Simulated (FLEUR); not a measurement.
# Collinear magnetic orders of FeS2 (Marcasite) with FLEUR

Does FeS2 (Marcasite) prefer parallel or opposed moments?

Main program and level: FLEUR MaX-R8.1; PBE with U = 4.5 eV on Fe d; all-electron FLAPW, Dirac cores, scalar-relativistic bands.

Most raw output is cut from this account.

The database entry behind the starting cell differs from later determinations by our own check (an axis about 0.6 % short against later determinations), so it need not match the best structure at ambient conditions.

### Step 1. The starting structure

Symmetry: Pnnm, No. 58, orthorhombic system. Conventional cell: a = 4.440 Å, b = 5.390 Å, c = 3.370 Å, α = 90.00°, β = 90.00°, γ = 90.00°. Fe has 6 S at 2.21 to 2.24 Å nearest. Nearest to S lie 3 Fe at 2.21 to 2.24 Å and 1 S at 2.25 Å. Farther neighbours and most contacts between anions are not listed.

Coordinates:

```xyz
6
Lattice="4.4400 0.0000 0.0000 0.0000 5.3900 0.0000 0.0000 0.0000 3.3700" Properties=species:S:1:pos:R:3 pbc="T T T"
Fe    0.0000    0.0000    0.0000
Fe    2.2200    2.6950    1.6850
S     0.9013    2.0212    0.0000
S     1.3187    4.7162    1.6850
S     3.5387    3.3687    0.0000
S     3.1213    0.6737    1.6850
```

### Step 2. Run 1 (ferro ++)

The parallel start is the test of whether parallel moments hold. The U counters the self-interaction that shrinks the moments of a localised shell.

inpgen writes inp.xml from crystal.txt; cutoffs, mixing, functional, smearing and local orbitals are then set in the file. The k list default-1 (kpts.xml, not shown) is a Γ-centred 6×4×8 mesh; where the ranks do not divide the number of points, some are split in two of half the weight.

The input, inp.xml:

```
<?xml version="1.0" encoding="UTF-8" standalone="no"?>
<fleurInput fleurInputVersion="0.39">
   <comment>
      FeS2
   </comment>
   <calculationSetup>
      <cutoffs Kmax="4.4" Gmax="13.2" GmaxXC="13.2" numbands="0"/>
      <scfLoop itmax="120" minDistance="0.0001" maxIterBroyd="15" imix="Anderson" alpha="0.05" precondParam="0.0" spinf="2.0" sdNocoIR="T"/>
      <coreElectrons ctail="T" frcor="F" kcrel="0" coretail_lmax="0"/>
      <xcFunctional name="pbe" relativisticCorrections="F"/>
      <magnetism jspins="2"/>
      <soc l_soc="F" theta="0.0" phi="0.0" spav="F"/>
      <expertModes spex="0" secvar="F"/>
      <geometryOptimization l_f="F" forcealpha="1.0" forcemix="BFGS" epsdisp="0.00001" epsforce="0.00001"/>
      <ldaU l_linMix="F" mixParam="0.05" spinf="1.0"/>
   </calculationSetup>
   <cell>
      <bzIntegration valenceElectrons="56.0" mode="hist" fermiSmearingEnergy="0.00183747">
         <kPointListSelection listName="default-1"/>
         <xi:include xmlns:xi="http://www.w3.org/2001/XInclude" href="kpts.xml"> </xi:include>
      </bzIntegration>
      <xi:include xmlns:xi="http://www.w3.org/2001/XInclude" href="sym.xml"> </xi:include>
      <bulkLattice scale="1.0">
         <bravaisMatrix>
            <row-1>    8.3903839932240007     0.0000000000000000     0.0000000000000000</row-1>
            <row-2>    0.0000000000000000    10.1856238115939988     0.0000000000000000</row-2>
            <row-3>    0.0000000000000000     0.0000000000000000     6.3683770399019997</row-3>
         </bravaisMatrix>
      </bulkLattice>
   </cell>
   <atomSpecies>
      <species name="Iron (Fe) 4.000" element="Fe" atomicNumber="26">
         <mtSphere radius="2.47" gridPoints="817" logIncrement="0.015"/>
         <atomicCutoffs lmax="10" lnonsphr="8"/>
         <electronConfig flipSpins="F">
            <coreConfig>(1s1/2) (2s1/2) (2p1/2) (2p3/2)</coreConfig>
            <valenceConfig>(3s1/2) (3p1/2) (3p3/2) (4s1/2) (3d3/2) (3d5/2)</valenceConfig>
            <stateOccupation state="(3d3/2)" spinUp="2.0" spinDown="0.4"/>
            <stateOccupation state="(3d5/2)" spinUp="3.0" spinDown="0.6"/>
         </electronConfig>
         <energyParameters s="4" p="4" d="3" f="4"/>
         <ldaU l="2" U="4.5" J="0.0" l_amf="F"/>
         <lo type="SCLO" l="0" n="3" eDeriv="0"/>
         <lo type="SCLO" l="1" n="3" eDeriv="0"/>
      </species>
      <species name="Sulfur (S)" element="S" atomicNumber="16">
         <mtSphere radius="1.61" gridPoints="533" logIncrement="0.021"/>
         <atomicCutoffs lmax="6" lnonsphr="4"/>
         <electronConfig flipSpins="F">
            <coreConfig>(1s1/2) (2s1/2) (2p1/2) (2p3/2)</coreConfig>
            <valenceConfig>(3s1/2) (3p1/2) (3p3/2)</valenceConfig>
            <stateOccupation state="(3p1/2)" spinUp="0.666667" spinDown="0.666667"/>
            <stateOccupation state="(3p3/2)" spinUp="1.333333" spinDown="1.333333"/>
         </electronConfig>
         <energyParameters s="3" p="3" d="3" f="4"/>
      </species>
   </atomSpecies>
   <atomGroups>
      <atomGroup species="Iron (Fe) 4.000">
         <relPos label="                   1">.0000000000 .0000000000 .0000000000</relPos>
         <relPos label="                   2">1.000/2.000 1.000/2.000 1.000/2.000</relPos>
         <force calculate="T" relaxXYZ="TTT"/>
      </atomGroup>
      <atomGroup species="Sulfur (S)">
         <relPos label="                   3">.2030000000 3.000/8.000 .0000000000</relPos>
         <relPos label="                   4">.2970000000 -1.000/8.000 1.000/2.000</relPos>
         <relPos label="                   5">-.2030000000 -3.000/8.000 .0000000000</relPos>
         <relPos label="                   6">-.2970000000 1.000/8.000 1.000/2.000</relPos>
         <force calculate="T" relaxXYZ="TTT"/>
      </atomGroup>
   </atomGroups>
   <output dos="F" band="F" slice="F">
      <bandDOS minEnergy="-.5*Htr" maxEnergy="0.5*Htr" sigma="0.015" storeEVData="T"/>
      <plotting iplot="0" polar="F">
         <plot TwoD="T" vec1="  1.0  0.0  0.0" vec2="  0.0  1.0  0.0" vec3="  0.0  0.0  1.0" zero="  0.0  0.0  0.0" file="plot"/>
      </plotting>
      <moessbauerParams electricFieldGradient="F" isomerShift="F" coreHyperfine="F" valenceHyperfine="F"/>
   </output>
</fleurInput>
```

The input, crystal.txt:

```
FeS2
&input film=F cartesian=F /
4.44000000000  0.00000000000  0.00000000000
0.00000000000  5.39000000000  0.00000000000
0.00000000000  0.00000000000  3.37000000000
1.8897261246
1.0 1.0 1.0

6
26 0.00000000000  0.00000000000  0.00000000000 : 4.000
26 0.50000000000  0.50000000000  0.50000000000 : 4.000
16 0.20300000000  0.37500000000  0.00000000000
16 0.29700000000  0.87500000000  0.50000000000
16 0.79700000000  0.62500000000  0.00000000000
16 0.70300000000  0.12500000000  0.50000000000

&kpt div1=6 div2=4 div3=8 gamma=T /
```

Run with:

```console
OMP_NUM_THREADS=1 inpgen -f crystal.txt > inpgen.log  # inp.xml is then edited as shown
OMP_NUM_THREADS=1 mpirun -n 4 fleur_MPI > fleur.log
```

Wall time 6.3 min (4 MPI ranks of Arm Neoverse V1, shared host); peak memory 0.4 GiB.

Spin moment in the muffin-tin sphere by atom:

| atom | spin moment in the muffin-tin sphere (μB) |
| --- | --- |
| Fe1 | 2.17 |
| Fe2 | 2.17 |
| S3 | -0.05 |
| S4 | -0.05 |
| S5 | -0.05 |
| S6 | -0.05 |

This step gave:

```
free energy                                                       : -112714.5551 eV
program's band gap on this mesh (in a metal only a level spacing) : 0.008731 eV
magnetization                                                     : 3.991 μB
final state                                                       : ferromagnetic
```

After 41 cycles the largest moment stands at 2.17 μB.

### Step 3. Run 2 (antiferro +-)

Another pattern of signs weighs the neighbour shells otherwise.

Changes to inp.xml since step 2:

```diff
@@ -45,2 +45,16 @@
       </species>
+      <species name="Iron (Fe) -4.000" element="Fe" atomicNumber="26">
+         <mtSphere radius="2.47" gridPoints="817" logIncrement="0.015"/>
+         <atomicCutoffs lmax="10" lnonsphr="8"/>
+         <electronConfig flipSpins="F">
+            <coreConfig>(1s1/2) (2s1/2) (2p1/2) (2p3/2)</coreConfig>
+            <valenceConfig>(3s1/2) (3p1/2) (3p3/2) (4s1/2) (3d3/2) (3d5/2)</valenceConfig>
+            <stateOccupation state="(3d3/2)" spinUp="0.4" spinDown="2.0"/>
+            <stateOccupation state="(3d5/2)" spinUp="0.6" spinDown="3.0"/>
+         </electronConfig>
+         <energyParameters s="4" p="4" d="3" f="4"/>
+         <ldaU l="2" U="4.5" J="0.0" l_amf="F"/>
+         <lo type="SCLO" l="0" n="3" eDeriv="0"/>
+         <lo type="SCLO" l="1" n="3" eDeriv="0"/>
+      </species>
       <species name="Sulfur (S)" element="S" atomicNumber="16">
@@ -60,2 +74,5 @@
          <relPos label="                   1">.0000000000 .0000000000 .0000000000</relPos>
+         <force calculate="T" relaxXYZ="TTT"/>
+      </atomGroup>
+      <atomGroup species="Iron (Fe) -4.000">
          <relPos label="                   2">1.000/2.000 1.000/2.000 1.000/2.000</relPos>
@@ -65,4 +82,7 @@
          <relPos label="                   3">.2030000000 3.000/8.000 .0000000000</relPos>
+         <relPos label="                   5">-.2030000000 -3.000/8.000 .0000000000</relPos>
+         <force calculate="T" relaxXYZ="TTT"/>
+      </atomGroup>
+      <atomGroup species="Sulfur (S)">
          <relPos label="                   4">.2970000000 -1.000/8.000 1.000/2.000</relPos>
-         <relPos label="                   5">-.2030000000 -3.000/8.000 .0000000000</relPos>
          <relPos label="                   6">-.2970000000 1.000/8.000 1.000/2.000</relPos>
```

Changes to crystal.txt since step 2:

```diff
@@ -10,3 +10,3 @@
 26 0.00000000000  0.00000000000  0.00000000000 : 4.000
-26 0.50000000000  0.50000000000  0.50000000000 : 4.000
+26 0.50000000000  0.50000000000  0.50000000000 : -4.000
 16 0.20300000000  0.37500000000  0.00000000000
```

Wall time 15 min (4 MPI ranks); peak memory 0.52 GiB.

Spin moment in the muffin-tin sphere by atom:

| atom | spin moment in the muffin-tin sphere (μB) |
| --- | --- |
| Fe1 | 2.58 |
| Fe2 | -2.59 |
| S3 | 0.00 |
| S4 | 0.00 |
| S5 | 0.00 |
| S6 | 0.00 |

Numbers from this step:

```yaml
free_energy: -112714.4237 eV
program_s_band_gap_on_this_mesh_in_a_metal_only_a_level_spacing: 8.89e-4 eV
magnetization: 0 μB
final_state: antiferromagnetic
```

It lies 65.7 meV a seeded atom over the first start, and its largest moment is 2.59 μB against 2.17 μB.

### Step 4. Order 3, typed as antiferro q=(0,1/2,1/2) +-+-

Reversing part of the moments tests the sign of the couplings between them.

This order needs a doubled cell of 12 atoms. The mesh is halved along the doubled vector, so that both cells sample the same points. The k list default-1 (kpts.xml, not shown) is a Γ-centred 6×2×8 mesh.

Changes to inp.xml since step 3:

```diff
@@ -17,3 +17,3 @@
    <cell>
-      <bzIntegration valenceElectrons="56.0" mode="hist" fermiSmearingEnergy="0.00183747">
+      <bzIntegration valenceElectrons="112.0" mode="hist" fermiSmearingEnergy="0.00183747">
          <kPointListSelection listName="default-1"/>
@@ -25,4 +25,4 @@
             <row-1>    8.3903839932240007     0.0000000000000000     0.0000000000000000</row-1>
-            <row-2>    0.0000000000000000    10.1856238115939988     0.0000000000000000</row-2>
-            <row-3>    0.0000000000000000     0.0000000000000000     6.3683770399019997</row-3>
+            <row-2>    0.0000000000000000    20.3712476231879975     0.0000000000000000</row-2>
+            <row-3>    0.0000000000000000    10.1856238115939988     6.3683770399019997</row-3>
          </bravaisMatrix>
@@ -74,2 +74,3 @@
          <relPos label="                   1">.0000000000 .0000000000 .0000000000</relPos>
+         <relPos label="                   3">1.000/2.000 .0000000000 1.000/2.000</relPos>
          <force calculate="T" relaxXYZ="TTT"/>
@@ -77,3 +78,4 @@
       <atomGroup species="Iron (Fe) -4.000">
-         <relPos label="                   2">1.000/2.000 1.000/2.000 1.000/2.000</relPos>
+         <relPos label="                   2">.0000000000 1.000/2.000 .0000000000</relPos>
+         <relPos label="                   4">1.000/2.000 1.000/2.000 1.000/2.000</relPos>
          <force calculate="T" relaxXYZ="TTT"/>
@@ -81,4 +83,6 @@
       <atomGroup species="Sulfur (S)">
-         <relPos label="                   3">.2030000000 3.000/8.000 .0000000000</relPos>
-         <relPos label="                   5">-.2030000000 -3.000/8.000 .0000000000</relPos>
+         <relPos label="                   5">.2030000000 3.000/16.000 .0000000000</relPos>
+         <relPos label="                   7">.2970000000 3.000/16.000 1.000/2.000</relPos>
+         <relPos label="                  10">-.2030000000 -3.000/16.000 .0000000000</relPos>
+         <relPos label="                  11">-.2970000000 -3.000/16.000 1.000/2.000</relPos>
          <force calculate="T" relaxXYZ="TTT"/>
@@ -86,4 +90,6 @@
       <atomGroup species="Sulfur (S)">
-         <relPos label="                   4">.2970000000 -1.000/8.000 1.000/2.000</relPos>
-         <relPos label="                   6">-.2970000000 1.000/8.000 1.000/2.000</relPos>
+         <relPos label="                   6">.2030000000 -5.000/16.000 .0000000000</relPos>
+         <relPos label="                   8">.2970000000 -5.000/16.000 1.000/2.000</relPos>
+         <relPos label="                   9">-.2030000000 5.000/16.000 .0000000000</relPos>
+         <relPos label="                  12">-.2970000000 5.000/16.000 1.000/2.000</relPos>
          <force calculate="T" relaxXYZ="TTT"/>
```

The input, crystal.txt:

```
FeS2
&input film=F cartesian=F /
4.44000000000  0.00000000000  0.00000000000
0.00000000000  10.78000000000  0.00000000000
0.00000000000  5.39000000000  3.37000000000
1.8897261246
1.0 1.0 1.0

12
26 0.00000000000  0.00000000000  0.00000000000 : 4.000
26 0.00000000000  0.50000000000  0.00000000000 : -4.000
26 0.50000000000  0.00000000000  0.50000000000 : 4.000
26 0.50000000000  0.50000000000  0.50000000000 : -4.000
16 0.20300000000  0.18750000000  0.00000000000
16 0.20300000000  0.68750000000  0.00000000000
16 0.29700000000  0.18750000000  0.50000000000
16 0.29700000000  0.68750000000  0.50000000000
16 0.79700000000  0.31250000000  0.00000000000
16 0.79700000000  0.81250000000  0.00000000000
16 0.70300000000  0.81250000000  0.50000000000
16 0.70300000000  0.31250000000  0.50000000000

&kpt div1=6 div2=2 div3=8 gamma=T /
```

The job ended after 49 min (4 MPI ranks; peak memory 0.98 GiB).

The run was cut off at its time limit.

After 68 cycles the density distance stands at 0.0038 me/bohr³, above the threshold of 0.0001.

### Step 5. Run 4 (antiferro q=(0,1/2,0) +-+-)

An opposed order shows whether neighbours prefer unlike signs.

This order needs a doubled cell of 12 atoms. The mesh is halved along the doubled vector, so that both cells sample the same points.

Changes to inp.xml since step 4:

```diff
@@ -26,3 +26,3 @@
             <row-2>    0.0000000000000000    20.3712476231879975     0.0000000000000000</row-2>
-            <row-3>    0.0000000000000000    10.1856238115939988     6.3683770399019997</row-3>
+            <row-3>    0.0000000000000000     0.0000000000000000     6.3683770399019997</row-3>
          </bravaisMatrix>
@@ -74,3 +74,3 @@
          <relPos label="                   1">.0000000000 .0000000000 .0000000000</relPos>
-         <relPos label="                   3">1.000/2.000 .0000000000 1.000/2.000</relPos>
+         <relPos label="                   3">1.000/2.000 1.000/4.000 1.000/2.000</relPos>
          <force calculate="T" relaxXYZ="TTT"/>
@@ -79,3 +79,3 @@
          <relPos label="                   2">.0000000000 1.000/2.000 .0000000000</relPos>
-         <relPos label="                   4">1.000/2.000 1.000/2.000 1.000/2.000</relPos>
+         <relPos label="                   4">1.000/2.000 -1.000/4.000 1.000/2.000</relPos>
          <force calculate="T" relaxXYZ="TTT"/>
@@ -84,5 +84,3 @@
          <relPos label="                   5">.2030000000 3.000/16.000 .0000000000</relPos>
-         <relPos label="                   7">.2970000000 3.000/16.000 1.000/2.000</relPos>
-         <relPos label="                  10">-.2030000000 -3.000/16.000 .0000000000</relPos>
-         <relPos label="                  11">-.2970000000 -3.000/16.000 1.000/2.000</relPos>
+         <relPos label="                  11">-.2970000000 1.000/16.000 1.000/2.000</relPos>
          <force calculate="T" relaxXYZ="TTT"/>
@@ -91,5 +89,13 @@
          <relPos label="                   6">.2030000000 -5.000/16.000 .0000000000</relPos>
-         <relPos label="                   8">.2970000000 -5.000/16.000 1.000/2.000</relPos>
+         <relPos label="                  12">-.2970000000 -7.000/16.000 1.000/2.000</relPos>
+         <force calculate="T" relaxXYZ="TTT"/>
+      </atomGroup>
+      <atomGroup species="Sulfur (S)">
+         <relPos label="                   7">.2970000000 7.000/16.000 1.000/2.000</relPos>
+         <relPos label="                  10">-.2030000000 -3.000/16.000 .0000000000</relPos>
+         <force calculate="T" relaxXYZ="TTT"/>
+      </atomGroup>
+      <atomGroup species="Sulfur (S)">
+         <relPos label="                   8">.2970000000 -1.000/16.000 1.000/2.000</relPos>
          <relPos label="                   9">-.2030000000 5.000/16.000 .0000000000</relPos>
-         <relPos label="                  12">-.2970000000 5.000/16.000 1.000/2.000</relPos>
          <force calculate="T" relaxXYZ="TTT"/>
```

The input, crystal.txt:

```
FeS2
&input film=F cartesian=F /
4.44000000000  0.00000000000  0.00000000000
0.00000000000  10.78000000000  0.00000000000
0.00000000000  0.00000000000  3.37000000000
1.8897261246
1.0 1.0 1.0

12
26 0.00000000000  0.00000000000  0.00000000000 : 4.000
26 0.00000000000  0.50000000000  0.00000000000 : -4.000
26 0.50000000000  0.25000000000  0.50000000000 : 4.000
26 0.50000000000  0.75000000000  0.50000000000 : -4.000
16 0.20300000000  0.18750000000  0.00000000000
16 0.20300000000  0.68750000000  0.00000000000
16 0.29700000000  0.43750000000  0.50000000000
16 0.29700000000  0.93750000000  0.50000000000
16 0.79700000000  0.31250000000  0.00000000000
16 0.79700000000  0.81250000000  0.00000000000
16 0.70300000000  0.06250000000  0.50000000000
16 0.70300000000  0.56250000000  0.50000000000

&kpt div1=6 div2=2 div3=8 gamma=T /
```

Elapsed: 45 min, on 4 MPI ranks; peak memory 1.2 GiB.

The run was cut off at its time limit.

After 28 cycles the density distance stands at 0.11 me/bohr³, above the threshold of 0.0001.

[end of part 1 of 2]

[Logs and program files are shortened in this print: banners, set-up blocks, solver, clock and traceback lines can be left out without a mark of their own.]

[Logs are printed without paths, hosts, clocks, repeated set-up lines and the standing remarks that a program may print on its own settings, such as how far it seeks lower states.]

[Hosts, paths, dates, database ids (printed as entryN), source tags and the programs' standing remarks are cut or masked in the printed files.]

[Where a cell is said to come from a database of computed structures, the database is the Materials Project.]
